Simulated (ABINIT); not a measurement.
# LiHF2 (C2/m): one start, several treatments of the self-energy, part 2 of 3

How much does the gap of LiHF2 (C2/m) depend on the approximation to the self-energy?

ABINIT 10.8.3.22 (patched build); PBEsol and many-body steps on it, plane waves. Known limits of the many-body steps: not at the basis limit; coarse k mesh.

So far. Step 5 (G0W0, Hybertsen-Louie plasmon pole): Against G0W0 in ABINIT (4×4×2 mesh, 33 bands, screening to 122.5 eV, Godby-Needs plasmon pole), the gap moves by +0.460 eV. Step 6 (G0W0, von der Linden-Horsch plasmon pole): Against G0W0 in ABINIT (4×4×2 mesh, 33 bands, screening to 122.5 eV, Godby-Needs plasmon pole), the gap moves by +0.157 eV.

### 7. G0W0, Engel-Farid plasmon pole

Level of this step: G0W0 on PBEsol, plane waves, norm-conserving pseudopotentials (ABINIT).

The input, run.abi:

```
acell 3*1.0 Angstrom
rprim 
  2.547496000000 -1.534899000000 0.000000000000
  2.547496000000 1.534899000000 0.000000000000
  -2.526944000000 -0.000000000000 4.201520000000
ntypat 3
znucl 3 1 9
natom 4
typat 1 2 3 3
xred 
  0.000000000000 0.000000000000 0.000000000000
  0.000000000000 0.000000000000 0.500000000000
  0.209803000000 0.209803000000 0.750702000000
  0.790197000000 0.790197000000 0.249298000000
pp_dirpath "pseudos"
pseudos "Li.upf, H.upf, F.upf"
ecut 36
ngkpt 4 4 2
nshiftk 1
shiftk 0 0 0
kptopt 1
chksymbreak 0
istwfk *1
occopt 1
irdwfk 1
optdriver 4
nband 33
gwcalctyp 0
ecutsigx 36
symsigma 1
nkptgw 2
kptgw 
  0.0000000000 0.0000000000 0.5000000000
  0.0000000000 0.0000000000 0.0000000000
bdgw 
  8 11
  8 11
ecuteps 4.5
irdscr 1
ppmodel 4
indata_prefix "in"
outdata_prefix "out"
tmpdata_prefix "tmp"
```

The run is started by

```bash
$ abinit run.abi > log
```

What it wrote:

```text
.Version 10.8.3.22 of ABINIT. v10.8.2 released Aug 2026.

 Symmetries : space group C2/m (# 12); Bravais mC (1-face-center monocl.)
[... echo of the input left out ...]
== DATASET  1 ==================================================================
-   mpi_nproc: 1, omp_nthreads: -1 (-1 if OMP is not activated)

--- !DatasetInfo
iteration_state: {dtset: 1, }
dimensions: {natom: 4, nkpt: 14, mband: 33, nsppol: 1, nspinor: 1, nspden: 1, mpw: 2327, }
cutoff_energies: {ecut:  36.0, pawecutdg:  -1.0, }
[...]
Band     E0 <VxcDFT>   SigX SigC(E0)      Z dSigC/dE  Sig(E)    E-E0       E
[...]
10   5.807 -10.780  -6.129  -2.611   0.908  -0.101  -8.927   1.854   7.661
       11  10.146  -8.563  -3.435  -2.859   0.913  -0.095  -6.491   2.072  12.219

== END DATASET(S) ==============================================================
================================================================================

 -outvars: echo values of variables after computation  --------
           etotal      0.0000000000E+00
            nband          33
             nkpt          14
          spgroup          12
 [... the other variables as echoed above ...]

 Calculation completed.
```

It took 2.7 s on 1 MPI rank of Arm Neoverse V2, shared host; peak memory 0.19 GiB.

Numbers from this step:

```
G0W0 gap on the points computed              : 12.58 eV
starting gap on the mesh                     : 8.408 eV
k of the valence top                         : 0, 0, 0
k of the conduction bottom                   : 0, 0, 0
least direct G0W0 gap on the computed points : 12.58 eV
```

Against G0W0 in ABINIT (4×4×2 mesh, 33 bands, screening to 122.5 eV, Godby-Needs plasmon pole), the gap moves by −0.011 eV.

### 8. One-shot SEX

This step: one-shot SEX on PBEsol, plane waves, norm-conserving pseudopotentials.

run.abi: that of step 7 with these lines changed.

```diff
@@ -27,3 +27,3 @@
 nband 33
-gwcalctyp 0
+gwcalctyp 6
 ecutsigx 36
@@ -39,3 +39,2 @@
 irdscr 1
-ppmodel 4
 indata_prefix "in"
```

The run is started by

```bash
$ abinit run.abi > log
```

What it wrote:

```text
.Version 10.8.3.22 of ABINIT. v10.8.2 released Aug 2026.

 Symmetries : space group C2/m (# 12); Bravais mC (1-face-center monocl.)
[... echo of the input left out ...]
== DATASET  1 ==================================================================
-   mpi_nproc: 1, omp_nthreads: -1 (-1 if OMP is not activated)

--- !DatasetInfo
iteration_state: {dtset: 1, }
dimensions: {natom: 4, nkpt: 14, mband: 33, nsppol: 1, nspinor: 1, nspden: 1, mpw: 2327, }
cutoff_energies: {ecut:  36.0, pawecutdg:  -1.0, }
[...]
Band     E0 <VxcDFT>   SigX SigC(E0)      Z dSigC/dE  Sig(E)    E-E0       E
[...]
10   5.807 -10.780  -6.129   1.975   1.000   0.000  -4.154   6.627  12.434
       11  10.146  -8.563  -3.435   0.972   1.000   0.000  -2.463   6.100  16.246

== END DATASET(S) ==============================================================
================================================================================

 -outvars: echo values of variables after computation  --------
           etotal      0.0000000000E+00
            nband          33
             nkpt          14
          spgroup          12
 [... the other variables as echoed above ...]

 Calculation completed.
```

The job ended after 2 s (1 MPI rank; peak memory 0.19 GiB).

Numbers from this step:

```
quasiparticle gap on the points computed              : 10.34 eV
starting gap on the mesh                              : 8.408 eV
k of the valence top                                  : 0, 0, 0
k of the conduction bottom                            : 0, 0, 0
least direct quasiparticle gap on the computed points : 10.34 eV
```

Against G0W0 in ABINIT (4×4×2 mesh, 33 bands, screening to 122.5 eV, Godby-Needs plasmon pole), the gap moves by −2.246 eV.

### 9. One-shot COHSEX

This step: one-shot COHSEX on PBEsol, plane waves, norm-conserving pseudopotentials.

run.abi: that of step 8 with these lines changed.

```diff
@@ -27,3 +27,3 @@
 nband 33
-gwcalctyp 6
+gwcalctyp 7
 ecutsigx 36
```

The run is started by

```bash
$ abinit run.abi > log
```

What it wrote:

```text
.Version 10.8.3.22 of ABINIT. v10.8.2 released Aug 2026.

 Symmetries : space group C2/m (# 12); Bravais mC (1-face-center monocl.)
[... echo of the input left out ...]
== DATASET  1 ==================================================================
-   mpi_nproc: 1, omp_nthreads: -1 (-1 if OMP is not activated)

--- !DatasetInfo
iteration_state: {dtset: 1, }
dimensions: {natom: 4, nkpt: 14, mband: 33, nsppol: 1, nspinor: 1, nspden: 1, mpw: 2327, }
cutoff_energies: {ecut:  36.0, pawecutdg:  -1.0, }
[...]
Band     E0 <VxcDFT>   SigX SigC(E0)      Z dSigC/dE  Sig(E)    E-E0       E
[...]
10   5.807 -10.780  -6.129  -3.323   1.000   0.000  -9.452   1.328   7.136
       11  10.146  -8.563  -3.435  -3.604   1.000   0.000  -7.038   1.524  11.671

== END DATASET(S) ==============================================================
================================================================================

 -outvars: echo values of variables after computation  --------
           etotal      0.0000000000E+00
            nband          33
             nkpt          14
          spgroup          12
 [... the other variables as echoed above ...]

 Calculation completed.
```

The job ended after 2 s (1 MPI rank; peak memory 0.19 GiB).

Numbers from this step:

```yaml
quasiparticle_gap_on_the_points_computed: 14.06 eV
starting_gap_on_the_mesh: 8.408 eV
k_of_the_valence_top: 0, 0, 0
k_of_the_conduction_bottom: 0, 0, 0
least_direct_quasiparticle_gap_on_the_computed_points: 14.06 eV
```

Against G0W0 in ABINIT (4×4×2 mesh, 33 bands, screening to 122.5 eV, Godby-Needs plasmon pole), the gap moves by +1.470 eV.

### 10. One-shot Hartree-Fock

This step: one-shot Hartree-Fock on PBEsol, plane waves, norm-conserving pseudopotentials.

run.abi: that of step 9 with these lines changed.

```diff
@@ -26,4 +26,4 @@
 optdriver 4
-nband 33
-gwcalctyp 7
+nband 13
+gwcalctyp 5
 ecutsigx 36
@@ -37,4 +37,4 @@
   8 11
-ecuteps 4.5
-irdscr 1
+ixc_sigma 40
+fftgw 31
 indata_prefix "in"
```

The run is started by

```bash
$ abinit run.abi > log
```

What it wrote:

```text
.Version 10.8.3.22 of ABINIT. v10.8.2 released Aug 2026.

 Symmetries : space group C2/m (# 12); Bravais mC (1-face-center monocl.)
[... echo of the input left out ...]
== DATASET  1 ==================================================================
-   mpi_nproc: 1, omp_nthreads: -1 (-1 if OMP is not activated)

--- !DatasetInfo
iteration_state: {dtset: 1, }
dimensions: {natom: 4, nkpt: 14, mband: 13, nsppol: 1, nspinor: 1, nspden: 1, mpw: 2327, }
cutoff_energies: {ecut:  36.0, pawecutdg:  -1.0, }
[...]
Band     E0 <VxcDFT>   SigX SigC(E0)      Z dSigC/dE  Sig(E)    E-E0       E
[...]
10   5.807 -10.780  -6.129   0.000   1.000   0.000  -6.129   4.651  10.459
       11  10.146  -8.563  -3.435   0.000   1.000   0.000  -3.435   5.128  15.274

== END DATASET(S) ==============================================================
================================================================================

 -outvars: echo values of variables after computation  --------
           etotal      0.0000000000E+00
            nband          13
             nkpt          14
          spgroup          12
 [... the other variables as echoed above ...]

 Calculation completed.
```

The job ended after 1.9 s (1 MPI rank; peak memory 0.17 GiB).

This step gave:

```
quasiparticle gap on the points computed              : 20.45 eV
starting gap on the mesh                              : 8.408 eV
k of the valence top                                  : 0, 0, 0
k of the conduction bottom                            : 0, 0, 0
least direct quasiparticle gap on the computed points : 20.45 eV
```

Against G0W0 in ABINIT (4×4×2 mesh, 33 bands, screening to 122.5 eV, Godby-Needs plasmon pole), the gap moves by +7.859 eV.

### 11. Screening, 4×4×2 mesh, 33 bands, screening to 122.5 eV

This step: RPA screening on PBEsol, plane waves, norm-conserving pseudopotentials.

run.abi: that of step 10 with these lines changed.

```diff
@@ -25,16 +25,14 @@
 irdwfk 1
-optdriver 4
-nband 13
-gwcalctyp 5
-ecutsigx 36
-symsigma 1
-nkptgw 2
-kptgw 
-  0.0000000000 0.0000000000 0.5000000000
-  0.0000000000 0.0000000000 0.0000000000
-bdgw 
-  8 11
-  8 11
-ixc_sigma 40
-fftgw 31
+optdriver 3
+nband 33
+ecuteps 4.5
+inclvkb 2
+awtr 1
+symchi 1
+gwcalctyp 2
+nfreqre 16
+freqremax 40 eV
+nfreqim 8
+spmeth 1
+nomegasf 120
 indata_prefix "in"
```

The run is started by

```bash
$ abinit run.abi > log
```

What it wrote:

```text
.Version 10.8.3.22 of ABINIT. v10.8.2 released Aug 2026.

 Symmetries : space group C2/m (# 12); Bravais mC (1-face-center monocl.)
[... echo of the input left out ...]
== DATASET  1 ==================================================================
-   mpi_nproc: 1, omp_nthreads: -1 (-1 if OMP is not activated)

--- !DatasetInfo
iteration_state: {dtset: 1, }
dimensions: {natom: 4, nkpt: 14, mband: 33, nsppol: 1, nspinor: 1, nspden: 1, mpw: 2327, }
cutoff_energies: {ecut:  36.0, pawecutdg:  -1.0, }
electrons: {nelect:   1.80000000E+01, charge:   0.00000000E+00, occopt:   1.00000000E+00, tsmear:   1.00000000E-02, }

 SCREENING: Calculation of the susceptibility and dielectric matrices

 Based on a program developped by R.W. Godby, V. Olevano, G. Onida, and L. Reining.
 Incorporated in ABINIT by V. Olevano, G.-M. Rignanese, and M. Torrent.
.Using double precision arithmetic ; gwpc =  8

[... cell and pseudopotentials left out ...]
--------------------------------------------------------------------------------

 ==== K-mesh for the wavefunctions ====
 Number of points in the irreducible wedge :    14
[... list of points left out ...]
 Together with  4 symmetry operations and time-reversal symmetry
 yields    32 points in the full Brillouin Zone.

 ==== Q-mesh for the screening function ====
 Number of points in the irreducible wedge :    14
[... list of points left out ...]
 Together with  4 symmetry operations and time-reversal symmetry
 yields    32 points in the full Brillouin Zone.

 setmesh: FFT mesh size selected  =    20x   20x   30
          total number of points  =        12000

 vcoul_init : cutoff-mode = AUXILIARY_FUNCTION
 q-points for optical limit:   1
     1)      0.000010    0.000020    0.000030

- screening: taking advantage of time-reversal symmetry
- Maximum band index for partially occupied states nbvw = 9
- Remaining bands to be divided among processors   nbcw = 24
- Number of bands treated by each node ~24

 Number of electrons calculated from density =   18.0000; Expected =   18.0000
 average of density, n =  0.081179
 r_s =    1.4327
 omega_plasma =   27.4839 [eV]

 calculating chi0 at frequencies [eV] :
  1    0.000000E+00    0.000000E+00
  2    2.666667E+00    0.000000E+00
  3    5.333333E+00    0.000000E+00
[...]
23    0.000000E+00    6.999676E+01
 24    0.000000E+00    9.855620E+01

--------------------------------------------------------------------------------
  q-point number  1        q = ( 0.000000, 0.000000, 0.000000) [r.l.u.]
--------------------------------------------------------------------------------
[... chi0 elements left out ...]
  [... further frequencies ...]

 No. of calculated frequencies >  15, stop printing
 For q-point:  0.000010 0.000020 0.000030
  dielectric constant =   2.0552
  dielectric constant without local fields =   2.1522

  Average fulfillment of the sum rule on Im[epsilon] for q-point    1 :     33.03  [%]
[... wings left out ...]
  q-point number  2        q = ( 0.250000, 0.000000, 0.000000) [r.l.u.]
--------------------------------------------------------------------------------
[... chi0 elements left out ...]
  [... further frequencies ...]

 No. of calculated frequencies >  15, stop printing
  Average fulfillment of the sum rule on Im[epsilon] for q-point    2 :     46.47  [%]

 [... 12 further q-points ...]
```

Wall time 14 s (1 MPI rank); peak memory 0.19 GiB.

This step gave:

```
ε∞ with local fields, on this mesh, along the program's q direction : 2.055
the same without local fields                                       : 2.152
plasma frequency                                                    : 27.48 eV
plane waves in the screening matrix                                 : 105
```

### 12. G0W0, contour deformation

This step: G0W0 on PBEsol, plane waves, norm-conserving pseudopotentials.

run.abi: that of step 11 with these lines changed.

```diff
@@ -25,14 +25,16 @@
 irdwfk 1
-optdriver 3
+optdriver 4
 nband 33
+gwcalctyp 2
+ecutsigx 36
+symsigma 1
+nkptgw 2
+kptgw 
+  0.0000000000 0.0000000000 0.5000000000
+  0.0000000000 0.0000000000 0.0000000000
+bdgw 
+  8 11
+  8 11
 ecuteps 4.5
-inclvkb 2
-awtr 1
-symchi 1
-gwcalctyp 2
-nfreqre 16
-freqremax 40 eV
-nfreqim 8
-spmeth 1
-nomegasf 120
+irdscr 1
 indata_prefix "in"
```

The run is started by

```bash
$ abinit run.abi > log
```

What it wrote:

```text
.Version 10.8.3.22 of ABINIT. v10.8.2 released Aug 2026.

 Symmetries : space group C2/m (# 12); Bravais mC (1-face-center monocl.)
[... echo of the input left out ...]
== DATASET  1 ==================================================================
-   mpi_nproc: 1, omp_nthreads: -1 (-1 if OMP is not activated)

--- !DatasetInfo
iteration_state: {dtset: 1, }
dimensions: {natom: 4, nkpt: 14, mband: 33, nsppol: 1, nspinor: 1, nspden: 1, mpw: 2327, }
cutoff_energies: {ecut:  36.0, pawecutdg:  -1.0, }
[...]
Band     E0 <VxcDFT>   SigX SigC(E0)      Z dSigC/dE  Sig(E)    E-E0       E
[...]
11  10.146  -8.563  -3.435  -2.794   0.897  -0.115  -6.470   2.093  12.240
       11   0.000   0.000   0.000  -0.001   0.000   0.000  -0.001  -0.001  -0.001

== END DATASET(S) ==============================================================
================================================================================

 -outvars: echo values of variables after computation  --------
           etotal      0.0000000000E+00
            nband          33
             nkpt          14
          spgroup          12
 [... the other variables as echoed above ...]

 Calculation completed.
```

It took 3.1 s on 1 MPI rank; peak memory 0.24 GiB.

This step gave:

- G0W0 gap on the points computed: 12.58 eV
- starting gap on the mesh: 8.408 eV
- k of the valence top: 0, 0, 0
- k of the conduction bottom: 0, 0, 0
- least direct G0W0 gap on the computed points: 12.58 eV

Against G0W0 in ABINIT (4×4×2 mesh, 33 bands, screening to 122.5 eV, Godby-Needs plasmon pole), the gap moves by −0.009 eV.

(Continued in part 3 of 3.)

[Paths, hosts, dates, memory and timing lines, banners, echoed tables and standing remarks are left out of the program output.]

[Logs are printed without paths, hosts, clocks, repeated set-up lines and the standing remarks that a program may print on its own settings, such as how far it seeks lower states.]

[Runs of the session that timed out or met a known fault of the program may be left out.]

[Hosts, paths, dates, database ids (printed as entryN), source tags and the programs' standing remarks are cut or masked in the printed files.]

[G0W0 gaps are taken among the corrected bands and points alone; a level outside them can change the order at an edge.]

[Where the unnamed code stands beside ABINIT at settings called matched, ABINIT's density can come from a denser mesh and the files from another edition; pairs whose starting gaps differed by over 0.03 eV were left out, so agreement reads better than it is.]
